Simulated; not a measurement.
# What other settings do to the phonons of MgO (Periclase, Fm-3m)

Wanted: the effect of changed and faulty phonon settings on MgO (Periclase, Fm-3m).

Main program and level: unnamed code; DFT LDA, scalar-relativistic, plane waves, PAW; PAW set soft_1.

Report form: the programs' logs are mostly left out.

The database entry behind the starting cell differs from later determinations by our own check (about 0.1 % long), so it need not match the best structure at ambient conditions.

**1. The starting structure**

It takes space group Fm-3m (No. 225, cubic). The conventional cell has a = 4.161 Å, b = 4.161 Å, c = 4.161 Å, α = 90.00°, β = 90.00°, γ = 90.00°. Nearest to Mg lie 6 O at 2.08 Å. O has 6 Mg at 2.08 Å nearest. Farther neighbours and most contacts between anions are not listed.

Structure file:

```cif
data_structure
_symmetry_space_group_name_H-M 'Fm-3m'
_symmetry_Int_Tables_number 225
_cell_length_a 4.1607
_cell_length_b 4.1607
_cell_length_c 4.1607
_cell_angle_alpha 90.000
_cell_angle_beta 90.000
_cell_angle_gamma 90.000
_cell_volume 72.03
loop_
_atom_site_label
_atom_site_type_symbol
_atom_site_symmetry_multiplicity
_atom_site_Wyckoff_symbol
_atom_site_fract_x
_atom_site_fract_y
_atom_site_fract_z
_atom_site_occupancy
Mg1 Mg 4 a 0.00000 0.00000 0.00000 1
O1 O 4 b 0.50000 0.00000 0.00000 1
```

**2. Linear response at the zone centre**

The cell comes from relaxations at this level that are not shown. The zone centre comes first: it holds the modes that light can see, as far as symmetry allows. The response to a homogeneous field gives the Born charges and the dielectric tensor, and its change with displacement the Raman tensors.

input.yaml reads:

```yaml
crystal:
  lattice:
    - [0.0, 2.0803324556, 2.0803324556]
    - [2.0803324556, 0.0, 2.0803324556]
    - [2.0803324556, 2.0803324556, 0.0]
  atoms:
    - { symbol: Mg, position: [0.0, 0.0, 0.0] }
    - { symbol: O, position: [0.5, 0.5, 0.5] }
kpoints:
  mp_grid: { grid: [8, 8, 8] }
hamiltonian:
  xc: lda
  pseudopotentials: { kind: paw, paw: { folder: soft_1 }, xc_functional: pbe }
scf:
  occupations: { method: fixed }
output:
  eigenvalues: true
phonons:
  method: dfpt
  dielectric: true
  rigid_motions: translations
  raman: true
```

The run is started by

```sh
dft run input.yaml --threads 4 --pin off --max-ram 10240MiB --backend cpu --events-out ev --progress --plain --runs-dir out
```

Run time: 26 s. Hardware: 4 threads of Arm Neoverse V2, shared host; peak memory 0.67 GiB.

This step gave:

| Item | Value |
| --- | --- |
| gap on the k-mesh | 5.029 eV |
| volume per atom | 9.003 Å³ |
| sum-rule residual before enforcement | 2.13e-4 eV/Å² |
| miss of the charge sum rule | 5.14e-4 e |
| estimated error of the dielectric tensor | 0.006796 |
| estimated error of the Born charges | 0.01084 e |
| point group | m-3m |
| highest optical mode at the zone centre (no LO-TO term) | 407.1 cm⁻¹ |
| lowest optical zone-centre mode | 407.1 cm⁻¹ |
| mean high-frequency dielectric constant | 3.183 |
| largest Born charge (third of the trace) | 1.968 e |
| mean static dielectric constant | 9.804 |
| top of the zone-centre spectrum with the field | 714.4 cm⁻¹ |

Without the LO-TO term. Patterns of degenerate modes are one choice out of their space. The modes at Γ (shares of kinetic energy by element, %):

```
mode  frequency (cm⁻¹)  symmetry  Mg %  O %
   1               0.0  acoustic    60   40
   2               0.0  acoustic    60   40
   3               0.0  acoustic    60   40
   4             407.1       T1u    40   60
   5             407.1       T1u    40   60
   6             407.1       T1u    40   60
```

Displacements in mode 5 (407.1 cm⁻¹), the largest set to 1:
```
Mg1  0.00  0.00 -0.66
O2   0.00  0.00  1.00
```

Before it was imposed, the acoustic sum rule was missed by 2.1e-4 eV/Å² and the charge sum rule by 5.1e-4 e. Small misses are needed for a sound result but don't prove that mesh and cutoff are converged. The lowest optical mode is real, 407 cm⁻¹.

**3. Phonons on a q mesh**

Stability and thermal properties need the whole zone. Linear response on a 4×4×4 q mesh gives force constants as far as a supercell of that size would, and the tensors from the zone-centre run are typed in so that the long-range dipole term is interpolated apart.

input.yaml, the sections that differ from step 2:

```yaml
phonons:
  method: dfpt
  qmesh: [4, 4, 4]
  temperatures: { t_max: 1000, t_step: 50 }
  qpath:
    path:
      - [[0.0, 0.0, 0.0], [0.5, 0.0, 0.5], [0.625, 0.25, 0.625]]
      - [[0.375, 0.375, 0.75], [0.0, 0.0, 0.0], [0.5, 0.5, 0.5], [0.5, 0.25, 0.75], [0.5, 0.0, 0.5]]
    npoints: 10
  non_analytic_term:
    high_frequency_dielectric_tensor: [[3.1833, 0.0, 0.0], [0.0, 3.1833, 0.0], [0.0, 0.0, 3.1833]]
    born_effective_charges:
      - { species: Mg, tensor: [[1.968, 0.0, 0.0], [0.0, 1.968, 0.0], [0.0, 0.0, 1.968]] }
      - { species: O, tensor: [[-1.968, 0.0, 0.0], [0.0, -1.968, 0.0], [0.0, 0.0, -1.968]] }
    source: "zone-centre run at this cell"
# crystal, kpoints, hamiltonian, scf, output: as in step 2
```

Run time: 17 s. Hardware: 4 threads; peak memory 0.54 GiB.

This step gave:

```
sum-rule residual before enforcement                    : 1.04e-5 eV/Å²
lowest frequency on the path                            : 0 cm⁻¹
highest frequency on the path or at a solved wavevector : 714.4 cm⁻¹
mean frequency                                          : 402.9 cm⁻¹
Debye temperature (second moment)                       : 778 K
logarithmic mean frequency                              : 384.5 cm⁻¹
lowest mode on the q mesh (acoustic modes at Γ apart)   : 186.9 cm⁻¹
zero-point energy per atom                              : 74.92 meV
heat capacity at 300 K                                  : 18.31 J/(mol atoms K)
vibrational entropy at 300 K                            : 13.40 J/(mol atoms K)
```

Frequencies (cm⁻¹) solved at each irreducible wavevector; negative means imaginary. Frequencies by wavevector, by row:

```
q in reciprocal lattice units  star  mode 1  mode 2  mode 3  mode 4  mode 5  mode 6
                        0 0 0     1       0       0       0   407.1   407.1   407.1
                     0 0 0.25     8   186.9   186.9   329.4   396.8   396.8   680.4
                     0 0 -0.5     4   283.4   283.4   369.2   369.2   550.9   574.4
                  0 0.25 0.25     6   218.4   218.4   334.1   431.2   431.2   624.2
                  0 0.25 -0.5    24   284.1   334.6   419.4   445.5   453.7   560.2
                 0 0.25 -0.25    12   273.8   323.1   378.4   418.7   467.7   591.3
                  0 -0.5 -0.5     3   291.8   291.8     431   456.2   456.2   552.7
              0.25 -0.5 -0.25     6   352.1   380.7   380.7     448   505.6   505.6
```

Symmetry leaves 8 wavevectors to solve. The lowest mode among them, the acoustic zeros apart, lies at q = (0, 0, 0.25) and is real, 187 cm⁻¹.

**4. Test: a supercell key**

The change under test: a supercell key. Against the base run the input also has no typed dielectric and Born tensors, no q mesh and a cap on SCF iterations.

This step: DFT LDA, scalar-relativistic, plane waves, PAW.

input.yaml, the sections that differ from step 3:

```yaml
scf:
  occupations: { method: fixed }
  max_iter: 100
phonons:
  method: dfpt
  supercell: [2, 2, 2]
# crystal, kpoints, hamiltonian, output: as in step 3
```

It took 0.02 s on 4 threads; peak memory 0.032 GiB.

The program refused the input before any cycle.

The program's message: “Error: invalid value for `phonons.supercell`: set with method: dfpt — a finite-displacement knob: the key is read under method: fd alone, which displaces atoms in that supercell; dfpt displaces nothin …”

The fault put into the input: a supercell asked of linear response.

**5. Test: response accuracy high**

The change under test: response accuracy high. The key sets when the response loops end. Against the base run the input also has a 2×2×2 q mesh and its own field response in place of the typed tensors.

This step: DFT LDA, scalar-relativistic, plane waves, PAW; PAW set soft_1.

input.yaml, the sections that differ from step 4:

```yaml
scf:
  occupations: { method: fixed }
phonons:
  method: dfpt
  dielectric: true
  rigid_motions: translations
  qmesh: [2, 2, 2]
  temperatures: { t_max: 1000, t_step: 50 }
  qpath:
    path:
      - [[0.0, 0.0, 0.0], [0.5, 0.0, 0.5], [0.625, 0.25, 0.625]]
      - [[0.375, 0.375, 0.75], [0.0, 0.0, 0.0], [0.5, 0.5, 0.5], [0.5, 0.25, 0.75], [0.5, 0.0, 0.5]]
    npoints: 10
  response_accuracy: high
# crystal, kpoints, hamiltonian, output: as in step 4
```

The job ended after 7.3 s (4 threads; peak memory 0.46 GiB; 25 s of CPU time).

Numbers from this step:

| Property | Result |
| --- | --- |
| sum-rule residual before enforcement | 2.13e-4 eV/Å² |
| miss of the charge sum rule | 4.88e-4 e |
| estimated error of the dielectric tensor | 0.006785 |
| estimated error of the Born charges | 0.01083 e |
| mean frequency | 401 cm⁻¹ |
| mean static dielectric constant | 9.803 |
| lowest mode on the q mesh (acoustic modes at Γ apart) | 283.4 cm⁻¹ |

Frequencies (cm⁻¹) solved at each irreducible wavevector; negative means imaginary. Frequencies by wavevector, by row:

```
q in reciprocal lattice units  star  mode 1  mode 2  mode 3  mode 4  mode 5  mode 6
                        0 0 0     1       0       0       0   407.1   407.1   407.1
                     0 0 -0.5     4   283.4   283.4   369.2   369.2   550.9   574.4
                  0 -0.5 -0.5     3   291.8   291.8     431   456.2   456.2   552.7
```

Without the LO-TO term. Patterns of degenerate modes are one choice out of their space. The modes at Γ (shares of kinetic energy by element, %):

(Unchanged from step 2.)

With response accuracy high the modes at Γ move by less than 0.1 cm⁻¹.

**6. Test: a typed displacement of 0.002 Å**

The change under test: a typed displacement of 0.002 Å. A short step drowns in force noise and a long one picks up anharmonic terms. Against the base run the input also has finite displacements, to which this key belongs, in place of linear response, in a 2×2×2 supercell and no typed dielectric and Born tensors.

input.yaml: that of step 5 with these lines changed.

```diff
@@ -18,6 +18,4 @@
 phonons:
-  method: dfpt
-  dielectric: true
-  rigid_motions: translations
-  qmesh: [2, 2, 2]
+  method: fd
+  supercell: [2, 2, 2]
   temperatures: { t_max: 1000, t_step: 50 }
@@ -28,2 +26,2 @@
     npoints: 10
-  response_accuracy: high
+  amplitude: 0.002
```

Wall time 7 s (4 threads); peak memory 0.57 GiB.

Numbers from this step:

- atoms in the supercell: 16
- sum-rule residual before enforcement: 4.82e-5 eV/Å²
- miss of the charge sum rule: 1.21e-5 e
- highest frequency on the path or at a solved wavevector: 714.5 cm⁻¹
- mean high-frequency dielectric constant: 3.181
- top of the zone-centre spectrum with the field: 714.5 cm⁻¹

Without the LO-TO term. Patterns of degenerate modes are one choice out of their space. The modes at Γ (shares of kinetic energy by element, %):

(Unchanged from step 2.)

With finite displacements and a typed displacement of 0.002 Å in place of linear response, the modes at Γ move by less than 0.1 cm⁻¹.

**7. Test: a typed displacement of 0.01 Å**

The change under test: a typed displacement of 0.01 Å. A short step drowns in force noise and a long one picks up anharmonic terms. Against the base run the input also has finite displacements, to which this key belongs, in place of linear response, in a 2×2×2 supercell and no typed dielectric and Born tensors.

input.yaml: that of step 6 with these lines changed.

```diff
@@ -26,2 +26,2 @@
     npoints: 10
-  amplitude: 0.002
+  amplitude: 0.01
```

Wall time 7 s (4 threads); peak memory 0.57 GiB.

This step gave:

```
sum-rule residual before enforcement                    : 2.95e-4 eV/Å²
miss of the charge sum rule                             : 1.20e-5 e
highest frequency on the path or at a solved wavevector : 714.6 cm⁻¹
highest optical mode at the zone centre (no LO-TO term) : 407.2 cm⁻¹
lowest optical zone-centre mode                         : 407.2 cm⁻¹
top of the zone-centre spectrum with the field          : 714.6 cm⁻¹
```

Without the LO-TO term. Patterns of degenerate modes are one choice out of their space. The modes at Γ (shares of kinetic energy by element, %):

```
mode  frequency (cm⁻¹)  symmetry  Mg %  O %
   1               0.0  acoustic    60   40
   2               0.0  acoustic    60   40
   3               0.0  acoustic    60   40
   4             407.2       T1u    40   60
   5             407.2       T1u    40   60
   6             407.2       T1u    40   60
```

With finite displacements and a typed displacement of 0.01 Å in place of linear response, the modes at Γ move by up to 0.1 cm⁻¹.

**8. Summary of results**

- highest optical mode at the zone centre (no LO-TO term), base: 407 cm⁻¹
- lowest optical zone-centre mode, base: 407 cm⁻¹
- highest optical mode at the zone centre (no LO-TO term), response accuracy high: 407 cm⁻¹
- lowest optical zone-centre mode, response accuracy high: 407 cm⁻¹
- highest optical mode at the zone centre (no LO-TO term), a typed displacement of 0.002 Å: 407 cm⁻¹
- lowest optical zone-centre mode, a typed displacement of 0.002 Å: 407 cm⁻¹
- highest optical mode at the zone centre (no LO-TO term), a typed displacement of 0.01 Å: 407 cm⁻¹
- lowest optical zone-centre mode, a typed displacement of 0.01 Å: 407 cm⁻¹

With a supercell key the run was refused at the start: a supercell asked of linear response. With response accuracy high the modes at Γ move by less than 0.1 cm⁻¹. With finite displacements and a typed displacement of 0.002 Å in place of linear response, the modes at Γ move by less than 0.1 cm⁻¹. With finite displacements and a typed displacement of 0.01 Å in place of linear response, the modes at Γ move by up to 0.1 cm⁻¹. The PAW files were made for PBE and serve the other functionals too. These are harmonic frequencies at zero temperature: anharmonic shifts, linewidths and thermal expansion are left out.

[Logs are printed without paths, hosts, clocks, repeated set-up lines and the standing remarks that a program may print on its own settings, such as how far it seeks lower states.]

[Hosts, paths, dates, database ids (printed as entryN), source tags and the programs' standing remarks are cut or masked in the printed files.]
